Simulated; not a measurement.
# GaN (F-43m): V_N, q = +2

How does the lattice of GaN (F-43m) respond to V_N at charge +2, and which states lie at the filling edge? The model is a cell of 54 host atoms with 1 N taken out.

Calculated with an electronic-structure code; plane-wave PAW DFT, r2SCAN and HSE06; relaxation and single points of a defect supercell at fixed charge in a uniform background.

**1. The starting structure**

The cell holds 53 atoms: 27 Ga and 26 N. Cell: a = 9.542 Å, b = 9.542 Å, c = 9.542 Å, α = 60.0°, β = 60.0°, γ = 60.0°. It derives from GaN (space group F-43m). Nearest the centre at fractional (0.417, 0.417, 0.417): Ga28 at 1.95 Å, Ga32 at 1.95 Å, Ga44 at 1.95 Å, Ga27 at 1.95 Å, N26 at 3.18 Å, N22 at 3.18 Å, N10 at 3.18 Å, N31 at 3.18 Å. The cell carries charge +2.

As a file:

```xyz
53
Lattice="0.0000 6.7473 6.7473 6.7473 0.0000 6.7473 6.7473 6.7473 0.0000" Properties=species:S:1:pos:R:3 pbc="T T T"
Ga    0.0000    0.0000    0.0000
N     1.1245    1.1245    1.1245
Ga    2.2491    2.2491    0.0000
N     3.3736    3.3736    1.1245
Ga    4.4982    4.4982    0.0000
N     5.6227    5.6227    1.1245
Ga    2.2491    0.0000    2.2491
N     3.3736    1.1245    3.3736
Ga    4.4981    2.2491    2.2491
N     5.6228    3.3736    3.3736
Ga    6.7473    4.4982    2.2491
N     7.8719    5.6227    3.3736
Ga    4.4982    0.0000    4.4982
N     5.6227    1.1245    5.6227
Ga    6.7473    2.2491    4.4982
N     7.8719    3.3736    5.6227
Ga    8.9964    4.4982    4.4982
N    10.1209    5.6227    5.6227
Ga    0.0000    2.2491    2.2491
N     1.1245    3.3736    3.3736
Ga    2.2491    4.4981    2.2491
N     3.3736    5.6228    3.3736
Ga    4.4982    6.7473    2.2491
N     5.6227    7.8719    3.3736
Ga    2.2491    2.2491    4.4981
N     3.3736    3.3736    5.6228
Ga    4.4981    4.4981    4.4981
Ga    6.7473    6.7473    4.4981
N     7.8719    7.8719    5.6228
Ga    4.4982    2.2491    6.7473
N     5.6227    3.3736    7.8719
Ga    6.7473    4.4981    6.7473
N     7.8719    5.6228    7.8719
Ga    8.9964    6.7473    6.7473
N    10.1209    7.8719    7.8719
Ga    0.0000    4.4982    4.4982
N     1.1245    5.6227    5.6227
Ga    2.2491    6.7473    4.4982
N     3.3736    7.8719    5.6227
Ga    4.4982    8.9964    4.4982
N     5.6227   10.1209    5.6227
Ga    2.2491    4.4982    6.7473
N     3.3736    5.6227    7.8719
Ga    4.4981    6.7473    6.7473
N     5.6228    7.8719    7.8719
Ga    6.7473    8.9964    6.7473
N     7.8719   10.1209    7.8719
Ga    4.4982    4.4982    8.9964
N     5.6227    5.6227   10.1209
Ga    6.7473    6.7473    8.9964
N     7.8719    7.8719   10.1209
Ga    8.9964    8.9964    8.9964
N    10.1209   10.1209   10.1209
```

The host's dielectric constants go in as inputs: 6.00 for the electrons alone, 10.56 with the ions, computed on the host (DFPT, PBEsol).

The cell's shortest repeat is 9.5 Å.

Spin is on, and the cell's moment is fixed at 1 μB.

**2. Geometry, r2SCAN**

Random displacements of about 0.05 Å break the site symmetry at the start, so that the relaxation can reach a distorted minimum if there is one. Forces are taken on a 2×2×2 shifted mesh. The cell holds 2 electrons fewer than the neutral one, with a uniform background that keeps it neutral on the whole. The electron count is odd, so at least one spin is unpaired; this run locks the moment at 1 μB.

qp2_M1.relax/input.yaml reads:

```yaml
crystal:
  lattice:
    - [0.0, 2.24909695, 2.24909695]
    - [2.24909695, 0.0, 2.24909695]
    - [2.24909695, 2.24909695, 0.0]
  atoms:
    - { symbol: Ga, position: [0.0, 0.0, 0.0] }
    - { symbol: "N", position: [0.25, 0.25, 0.25] }
  supercell: [3, 3, 3]
  defects: [{ vacancy: 27 }]
total_charge: 2
basis:
  ecutwfc: 500
  xc_grid: 2
hamiltonian:
  xc: r2scan
  pseudopotentials: { kind: paw, paw: { folder: soft_1 } }
kpoints:
  mp_grid: { grid: [2, 2, 2], shift: [0.5, 0.5, 0.5] }
magnetization:
  spin_polarized: true
  initial_magnetization: 1
  spin_locking: { lock_magnetization: hard }
scf:
  occupations: { method: fixed }
  max_iter: 100
output:
  forces: true
  charged_corrections:
    epsilon: 6.0
    static_epsilon: 10.56
    defect_position: [0.416667, 0.416667, 0.416667]
relax:
  f_tol: 0.02
  max_steps: 60
  random_displacement: { amplitude: 0.05, seed: 1000 }
checkpoint:
  write: "../qp2_M1.relax.run"
  compress: false
  write_wavefunctions: true
  write_every: 100000
```

The run is started by

```sh
dft run input.yaml --threads 32 --pin off --max-ram 84787MiB --backend cuda --events-out ev --progress --plain --runs-dir out --max-vram 78GiB
```

Numbers of over 12 decimals in the logs are rounded to 6 here.

Log:

```text
[... repeated set-up lines and file paths are left out, and long positions are rounded to six places ...]
Warning: This run holds its total moment fixed (magnetization.spin_locking.lock_magnetization: hard) and mixes its density by anderson or broyden (scf.mixing.algorithm, typed or taken by auto). [...]
Engine: dft, aarch64-unknown-linux-gnu
Pseudopotentials: kind: paw
Pseudopotential: Ga, paw, valence charge 13, recommended cutoff 500 eV (meta_gga), soft_1/Ga.paw
Pseudopotential: N, paw, valence charge 5, recommended cutoff 500 eV (meta_gga), soft_1/N.paw
Functional definition: r2SCAN
  parameter k0 = 0.174
  parameter k1 = 0.065
  parameter a1 = 4.9479
  exchange = r2scan_x(k0 = k0, k1 = k1, a1 = a1)
  correlation = r2scan_c
[...]
Crystal: 53 atoms, lattice volume = 614.353 Å³
Basis set: ecut = 500 eV, 15593 PW (Γ), exchange–correlation on 144×144×144 points (8 copies of the dense FFT grid, shifted against one another)
Bands: 293, of which v1, the nominal top of the filled ones, is band 240 counted from 1 (239 counted from 0)
Symmetry: 1 space group operations
k-points: 4 of 8 (time reversal used)
Non-local potential: Ga, projectors of the file, l = 0: 2, l = 1: 2, l = 2: 3, l = 3: 1
Non-local potential: N, projectors of the file, l = 0: 2, l = 1: 2, l = 2: 1
PAW form: soft (Blöchl's): semilocal exchange-correlation on the pseudo side does not see the compensation charge
PAW frozen core: Ga, regenerated for the run's functional (the file was generated under x = pbe(κ = 0.804, μ = 0.219515), c = pbe(β = 0.066725))
PAW frozen core: N, regenerated for the run's functional (the file was generated under x = pbe(κ = 0.804, μ = 0.219515), c = pbe(β = 0.066725))
PAW one-centre angular grid: Ga, 590 points (default); XC on 160 Gauss nodes
PAW one-centre angular grid: N, 302 points (default); XC on 160 Gauss nodes
Initial density: superposition of atomic densities (chi_scale 0.1, normalization cell, long waves kept (reshape's long-wave potential 0.24 eV rms))
Starting moments: Σ|m| = 1 μB on 53 of 53 sites
Initial wavefunctions: pseudopotential atomic-orbital guess
[...]
Functional: x = r2scan, c = r2scan; τ floored in thin density (d = 2e-4 eV/Å³)
SCF iter   1: F=—  HF=-112409.371668 eV  |Δ(HF+E_count)|=         —  Δρ=6.42e-2 (↑6.18e-2 ↓6.42e-2)  dr2=7.33e1  dr2_τ=1.80e0  dr2_m=5.06e-2  M=1.000 μB ∫|m|=1.047 μB  Hψ=6122
preconditioner: auto → Resta (q_TF=auto, 2.617 Å⁻¹)  ε∞=4.3  [insulator: Δε(μ)=0.245 eV  Ē_g=17.975 eV  n_scr=168 (ndim 8)  ℏωp=32.8 eV  f_vac=0.000  ε∞_Penn≈4.3]
spin=Collinear: Resta preconditioning applied to the charge; magnetization (m = ρ↑ − ρ↓) channel mixes plain (no charge-response kernel on spin).
SCF iter   2: F=—  HF=-112395.994537 eV  |Δ(HF+E_count)|=    1.34e1  Δρ=4.01e-2 (↑4.01e-2 ↓3.91e-2)  dr2=2.54e1  dr2_τ=1.03e-1  dr2_m=7.30e-3  M=1.000 μB ∫|m|=1.120 μB  Hψ=4468  κ⁻¹=1.0e0(r=1)
[...]
SCF iter  13: F=-112392.759715 eV  HF=-112392.759714 eV  |Δ(HF+E_count)|=   2.03e-5  Δρ=1.39e-5 (↑1.37e-5 ↓1.39e-5)  dr2=2.59e-6  dr2_τ=1.65e-8  dr2_m=1.29e-8  M=1.000 μB ∫|m|=1.207 μB  Hψ=6203
SCF 1 converged in 13 iterations: F = -112392.759715 eV  dr2 = 2.59e-6
  greatest PAW one-centre occupation: 0.994 electrons in one spin orbital (limit 2), on the Ga atom at site 18 (counted from 0), in its partial waves of l = 2
relax step   1: F+E_penalty+E_count = -112392.75971462 eV  Δ(F+E_penalty+E_count) = +0.000e0 eV  max|allowed force component| = 1.522e0 eV/Å  Δτ_max = 0.0000 Å  (13 SCF iters, dr2 threshold 1.00e-5 eV, accepted)
[... the SCF cycles and remarks between the steps are left out from here to the last step ...]
relax step   2: F+E_penalty+E_count = -112393.93770873 eV  Δ(F+E_penalty+E_count) = -1.178e0 eV  max|allowed force component| = 1.042e0 eV/Å  Δτ_max = 0.0755 Å  (8 SCF iters, dr2 threshold 1.00e-4 eV, accepted)
relax step   3: F+E_penalty+E_count = -112394.52320011 eV  Δ(F+E_penalty+E_count) = -5.855e-1 eV  max|allowed force component| = 8.143e-1 eV/Å  Δτ_max = 0.1950 Å  (8 SCF iters, dr2 threshold 6.79e-5 eV, accepted)
relax step   4: F+E_penalty+E_count = -112394.70911168 eV  Δ(F+E_penalty+E_count) = -1.859e-1 eV  max|allowed force component| = 1.363e-1 eV/Å  Δτ_max = 0.0660 Å  (8 SCF iters, dr2 threshold 1.00e-4 eV, accepted)
relax step   5: F+E_penalty+E_count = -112394.71510936 eV  Δ(F+E_penalty+E_count) = -5.998e-3 eV  max|allowed force component| = 2.441e-2 eV/Å  Δτ_max = 0.0140 Å  (8 SCF iters, dr2 threshold 1.16e-6 eV, accepted)
[...]
SCF 6 converged in 8 iterations: F = -112394.715488 eV  dr2 = 1.65e-8
relax step   6: F+E_penalty+E_count = -112394.71548778 eV  Δ(F+E_penalty+E_count) = -3.784e-4 eV  max|allowed force component| = 7.055e-3 eV/Å  Δτ_max = 0.0047 Å  (8 SCF iters, accepted)
[...]
SCF iter   2: F=-112394.715488 eV  HF=-112394.715488 eV  |Δ(HF+E_count)|=   3.68e-8  Δρ=6.87e-7 (↑6.77e-7 ↓6.87e-7)  dr2=1.02e-8  dr2_τ=3.11e-11  dr2_m=5.25e-12  M=1.000 μB ∫|m|=1.077 μB  Hψ=4637
SCF 7 converged in 2 iterations: F = -112394.715488 eV  dr2 = 1.02e-8
[...]
NSCF: frozen V_eff on 4 k-points
the band table was solved once a step of the walk had ended and its energy, with any forces and stress, was formed, with the checks that follow a solve (7726 applications of the Hamiltonian). They found nothing against the state; [...]
SCF converged after 2 iterations
Stability not checked: this state was not tested for a lower state beside it, because the mixer in use, unlike msr1, does not test its closes by its own steps (another_mixer; see scf.mixing.algorithm and scf.lower_state_search)
Magnetization: 1.0000 μB (240.0000 up, 239.0000 down)
Absolute magnetization: 1.0816 μB (∫|ρ↑−ρ↓|, with the PAW one-centre terms)
Spin contamination: 0.0028 ħ² per cell (⟨S²⟩ above its minimum at these occupations)
Per-site moments (μB) at R_I (Å): [(1.3006100842006898e-5, 0.802138), (0.00134881, 0.801190), (0.00232308, 0.801234), [... 6 left out ...]
Free energy (F): -112394.715488 eV
Harris-Foulkes:  -112394.715488 eV  (|F-HF|=3.49e-8)
Internal energy: -112394.715488 eV  (E = F + TS)
E sigma→0 (E₀):  -112394.715488 eV
Fermi energy:    9.527165 (↑ 9.527165, ↓ 9.180973) eV
--- Per-component energies (eV) ---
  E_band       = -500.043565
  E_kinetic    = 6335.038810
  E_local      = -38836.299502  (includes V_loc(G=0)·N_el)
  E_nonlocal   = -1473.578157
  E_hartree    = 24556.202302
  E_xc         = -3048.393998
  E_vxc        = -3668.007495  (∫ρ·V_xc dr)
  E_paw        = -57678.386173  (= ΣΔE_a)
  E_vpaw       = -12169.567426  (= ΣTr[D̂ρ^β])
  E_aug_tail   = 0.000495  (compensation charges beyond the density's cutoff)
  E_vtau       = 199.964142  (kinetic-family band-sum trace: ∫τ·v_τ [+ j·A + Jᵃ·Aᵃ] dr)
  E_ewald      = -42230.897815
  E_core_change = -18.401449  (= ΣΔE_core)
  E_smearing   = -0.000000  (= −TS)
  E_closure    = 0.000000  (closes the sum)
  E_deformation_potential = 35.817049  (in the stress; not in F)
  Σ components = -112394.715488   (vs F -112394.715488, Δ=0.00e0)
--- Forces (eV/Å), atoms counted from 1 ---
  atom   1  Ga    -0.00209018    -0.00061124     0.00226167
  atom   2  N      0.00101162    -0.00055621    -0.00185949
  [... 4 atoms left out ...]
  [... 47 more lines of this table ...]
  max |Σ_I F_I| component: 3.96e-3 eV/Å
--- Charged-cell corrections in eV (Makov–Payne, q = +2.000 e, ε = 10.560) ---
  F (periodic)     = -112394.715488  (uncorrected; the corrections below are reported, never added to it)
  E_corr1          = +0.926584  (monopole, q²α_M/2εL)
  F Makov-Payne    = -112393.788904  (F + E_corr1; no measured alignment; for a localised charge, not one spread in a band: unchecked)
  no potential alignment in this run, which stands beside a crystal: run the host's input off dft write-host-input, and read the two finished runs by dft place-levels (neither reads a slab, a wire or a sheet, whose cell leaves a vacuum)
--- Band table (eV; the first three rows and the last of 8) ---
  k-point 0 ↑: bands = ["-7.4339", "-7.0094", "-6.8753", "-6.8740", "-6.7872", "-6.7870", "-6.7745", "-6.6784", "-6.6777", "-6.6084", [... rest cut ...]
  k-point 1 ↑: bands = ["-7.2626", "-7.1189", "-6.9904", "-6.9365", "-6.8393", "-6.7222", "-6.7209", "-6.7002", "-6.6423", "-6.6184", [... rest cut ...]
--- Relaxed structure (6 steps of the walk, 6 accepted, 0 SCFs on fresh bases) ---
  F+E_penalty+E_count = -112394.71548778 eV   max|allowed force component| = 7.055e-3 eV/Å
  atoms:
    - { symbol: Ga, position: [-0.000190, -7.354647836279868e-5, -8.54957895131123e-5] }
    - { symbol: N, position: [0.083462, 0.083595, 0.083559] }
    [... 4 atoms left out ...]
  [... 47 more lines of this table ...]
```

Run time: 13 s. Hardware: 1 × NVIDIA GB200 with 32 threads of Arm Neoverse V2, shared host; peak memory 3.4 GiB.

Relaxation path:

| step | energy less that of the first step (eV) | largest force component (eV/Å) |
| --- | --- | --- |
| 1 | 0.0000 | 1.5224 |
| 2 | -1.1780 | 1.0424 |
| 3 | -1.7635 | 0.8143 |
| 4 | -1.9494 | 0.1363 |
| 5 | -1.9554 | 0.0244 |
| 6 | -1.9558 | 0.0071 |

The atoms that moved most (Å, from the sites as typed, ahead of the random displacement, the mean shift of all atoms taken out):

| atom | dx | dy | dz | length |
| --- | --- | --- | --- | --- |
| Ga32 | 0.111 | -0.111 | 0.112 | 0.193 |
| Ga28 | 0.110 | 0.111 | -0.110 | 0.191 |
| Ga44 | -0.109 | 0.109 | 0.109 | 0.189 |
| Ga27 | -0.109 | -0.108 | -0.108 | 0.188 |
| Ga38 | -0.021 | -0.002 | 0.002 | 0.021 |
| Ga50 | -0.002 | -0.002 | 0.021 | 0.021 |
| Ga46 | -0.002 | 0.021 | -0.002 | 0.021 |
| Ga23 | 0.002 | -0.002 | -0.021 | 0.021 |

The largest force component ends at 0.0071 eV/Å, within the tolerance of 0.02 eV/Å. The energy fell by 1.96 eV, counted from the randomly displaced start.

Neighbours of the ideal centre at the end:

| atom | distance (Å) |
| --- | --- |
| Ga27 | 2.129 |
| Ga44 | 2.138 |
| Ga28 | 2.141 |
| Ga32 | 2.143 |
| N26 | 3.171 |
| N10 | 3.171 |
| N22 | 3.171 |
| N43 | 3.176 |
| N39 | 3.176 |
| N24 | 3.177 |
| N12 | 3.177 |
| N31 | 3.177 |
| N16 | 3.177 |
| N45 | 3.181 |
| N29 | 3.182 |
| N33 | 3.182 |

**3. Single point**

This run also reports how far each state near the gap is spread, and the spin density at the nuclei.

qp2_M1.semi/input.yaml reads:

```yaml
crystal:
  checkpoint: "../qp2_M1.relax.run"
  host: checkpoint
total_charge: 2
basis:
  ecutwfc: 500
  xc_grid: 2
hamiltonian:
  xc: r2scan
  pseudopotentials: { kind: paw, paw: { folder: soft_1 } }
kpoints:
  mp_grid: { grid: [2, 2, 2], shift: [0.5, 0.5, 0.5] }
magnetization:
  spin_polarized: true
  initial_magnetization: 1
  spin_locking: { lock_magnetization: hard }
scf:
  occupations: { method: fixed }
  max_iter: 100
output:
  forces: true
  charged_corrections:
    epsilon: 6.0
    static_epsilon: 10.56
    defect_position: [0.416667, 0.416667, 0.416667]
  eigenvalues: true
  eigenstates: { localisation: true }
  efg: {}
checkpoint:
  read: "../qp2_M1.relax.run"
  write: "../qp2_M1.semi.run"
  compress: false
  write_wavefunctions: false
  write_every: 100000
```

Log:

```text
[...]
crystal.checkpoint: the structure is that of <dir>, a `relax` run, at its step 6: its result, under r2scan at a charge of 2 e; 53 atoms read, 0 with a starting moment; crystal.structure_sha256 for this input is
[...]
device memory: the entry about to start is reckoned to put 18.3 GiB on a device that reports 167.4 GiB free (of which the cap on the GPU budget leaves the run 78.0 GiB)
GPU FFT provider: cuFFT
GPU libraries: cuBLAS 13.8.1, cuFFT 12.4.0, cuSOLVER 12.3.2
GPU matrix products: emulated (plane waves: as basis.precision tells), large ones in fixed point in workspaces of 1.00 GiB
Crystal: 53 atoms, lattice volume = 614.353 Å³
Basis set: ecut = 500 eV, 15593 PW (Γ), exchange–correlation on 144×144×144 points (8 copies of the dense FFT grid, shifted against one another)
Bands: 293, of which v1, the nominal top of the filled ones, is band 240 counted from 1 (239 counted from 0)
Symmetry: 1 space group operations
[...]
k-points: 4 of 8 (time reversal used)
[...]
Stability of the state it starts from, as read at its close in the collinear treatment: not read, because the mixer in use, unlike msr1, does not test its closes by its own steps (another_mixer); its run was given moments
Starting moments: Σ|m| = 1 μB on 53 of 53 sites; this step starts from the density that it was given
[...]
GPU buffer pool allocated for 373248 grid points (all kernels)
GPU transforms: local potential and band sums: pruned to the plane-wave sphere, on 72×72×72
[...]
SCF iter   1: F=—  HF=-112394.715488 eV  |Δ(HF+E_count)|=         —  Δρ=6.87e-7 (↑6.78e-7 ↓6.87e-7)  dr2=1.02e-8  dr2_τ=3.12e-11  dr2_m=5.21e-12  M=1.000 μB ∫|m|=1.077 μB  Hψ=5776
[...]
SCF iter   2: F=-112394.715488 eV  HF=-112394.715488 eV  |Δ(HF+E_count)|=   1.97e-8  Δρ=5.65e-7 (↑5.65e-7 ↓5.65e-7)  dr2=6.60e-9  dr2_τ=1.79e-11  dr2_m=6.08e-13  M=1.000 μB ∫|m|=1.077 μB  Hψ=4296
SCF 1 converged in 2 iterations: F = -112394.715488 eV  dr2 = 6.60e-9
[...]
this state was not tested for a lower state beside it, because the mixer in use, unlike msr1, does not test its closes by its own steps (another_mixer; see scf.mixing.algorithm and scf.lower_state_search)
SCF converged after 2 iterations
Magnetization: 1.0000 μB (240.0000 up, 239.0000 down)
Absolute magnetization: 1.0816 μB (∫|ρ↑−ρ↓|, with the PAW one-centre terms)
[...]
Per-site moments (μB) at R_I (Å): [(1.300845404716742e-5, 0.802138), (0.0013488, 0.801190), (0.00232308, 0.801234), [... 6 left out ...]
Free energy (F): -112394.715488 eV
[...]
Internal energy: -112394.715488 eV  (E = F + TS)
E sigma→0 (E₀):  -112394.715488 eV
Fermi energy:    9.527167 (↑ 9.527167, ↓ 9.180973) eV
[...]
--- Forces (eV/Å), atoms counted from 1 ---
  atom   1  Ga    -0.00209743    -0.00061506     0.00227115
  atom   2  N      0.00101080    -0.00055537    -0.00185677
  [... 4 atoms left out ...]
  [... 47 more lines of this table ...]
  max |Σ_I F_I| component: 3.95e-3 eV/Å
--- PAW observables at the nuclei: V_zz in 10²¹ V/m², potentials from the cell's mean, atoms counted from 1 ---
  [...]
--- Charged-cell corrections in eV (Makov–Payne, q = +2.000 e, ε = 6.000 of the electrons, 10.560 with the ions) ---
[...]
E_corr1          = +1.630788  (monopole, q²α_M/2εL)
  F Makov-Payne    = n/a  (the rows are of the electrons' constant alone; dft place-levels tells what screens the charge)
[...]
--- Band table (eV; the first three rows and the last of 8) ---
[...]
```

Wall time 5 s (1 × NVIDIA GB200 with 32 threads); peak memory 2.8 GiB; 75 s of CPU time.

From eigenstates.tsv, first k-point; energies on the run's zero. The participation number counts the atoms that a state is spread over, of 53; bands count from 0.

| spin | band | energy (eV) | occupation | participation | largest share on | share |
| --- | --- | --- | --- | --- | --- | --- |
| down | 233 | 8.506 | 1.00 | 24.9 | N53 | 0.09 |
| down | 234 | 8.518 | 1.00 | 32.2 | N18 | 0.05 |
| down | 235 | 8.716 | 1.00 | 33.4 | N18 | 0.05 |
| down | 236 | 8.717 | 1.00 | 33.4 | N41 | 0.05 |
| down | 237 | 9.181 | 1.00 | 28.2 | N14 | 0.06 |
| down | 238 | 9.181 | 1.00 | 28.2 | N47 | 0.06 |
| down | 239 | 9.943 | 0.00 | 12.7 | Ga44 | 0.13 |
| down | 240 | 12.321 | 0.00 | 47.0 | Ga27 | 0.06 |
| down | 241 | 13.038 | 0.00 | 13.4 | Ga27 | 0.23 |
| down | 242 | 13.380 | 0.00 | 10.0 | Ga44 | 0.25 |
| down | 243 | 13.381 | 0.00 | 10.0 | Ga32 | 0.22 |
| up | 234 | 8.498 | 1.00 | 31.4 | N18 | 0.05 |
| up | 235 | 8.700 | 1.00 | 33.0 | N18 | 0.05 |
| up | 236 | 8.700 | 1.00 | 33.0 | N41 | 0.05 |
| up | 237 | 9.091 | 1.00 | 16.5 | Ga44 | 0.11 |
| up | 238 | 9.169 | 1.00 | 27.8 | N14 | 0.06 |
| up | 239 | 9.170 | 1.00 | 27.8 | N47 | 0.06 |
| up | 240 | 12.195 | 0.00 | 39.0 | Ga27 | 0.09 |
| up | 241 | 12.808 | 0.00 | 14.2 | Ga27 | 0.22 |
| up | 242 | 13.077 | 0.00 | 8.9 | Ga44 | 0.26 |
| up | 243 | 13.079 | 0.00 | 8.8 | Ga32 | 0.25 |
| up | 244 | 13.974 | 0.00 | 44.3 | Ga32 | 0.05 |

Under r2SCAN at the first k-point of a 2×2×2 shifted mesh, the highest filled state is spin down, spread over 28 of 53 atoms, and the lowest empty one, 0.76 eV above it, is spin down, spread over 13 of 53 atoms.

The largest moments in the atoms' spheres: N39 0.03, N43 0.03, N24 0.03, N12 0.03, N31 0.03, N16 0.03 μB.

Isotropic hyperfine couplings from the contact spin densities (Fermi contact term with core polarisation, no dipolar part), the largest:

| atom | isotope | distance from the centre (Å) | contact spin density (e/Å³) | A (MHz) |
| --- | --- | --- | --- | --- |
| Ga27 | 69Ga | 2.13 | 0.414 | 66.0 |
| Ga44 | 69Ga | 2.14 | 0.271 | 43.2 |
| Ga28 | 69Ga | 2.14 | 0.260 | 41.4 |
| Ga32 | 69Ga | 2.14 | 0.253 | 40.3 |
| Ga9 | 69Ga | 4.90 | 0.186 | 29.6 |
| Ga25 | 69Ga | 4.90 | 0.185 | 29.5 |
| Ga21 | 69Ga | 4.90 | 0.185 | 29.4 |
| Ga7 | 69Ga | 4.90 | 0.134 | 21.4 |
| Ga3 | 69Ga | 4.90 | 0.134 | 21.3 |
| Ga19 | 69Ga | 4.90 | 0.133 | 21.3 |

[end of part 1 of 2]

[Logs are printed without paths, hosts, clocks, repeated set-up lines and the standing remarks that a program may print on its own settings, such as how far it seeks lower states.]

[Hosts, paths, dates, database ids (printed as entryN), source tags and the programs' standing remarks are cut or masked in the printed files.]

[A defect's name tells the site on which it was built; relaxed atoms can leave that site.]

[For some hosts the program warned that the k-mesh of the response run may be too coarse for force constants and the static dielectric constant; such warnings are not shown here.]
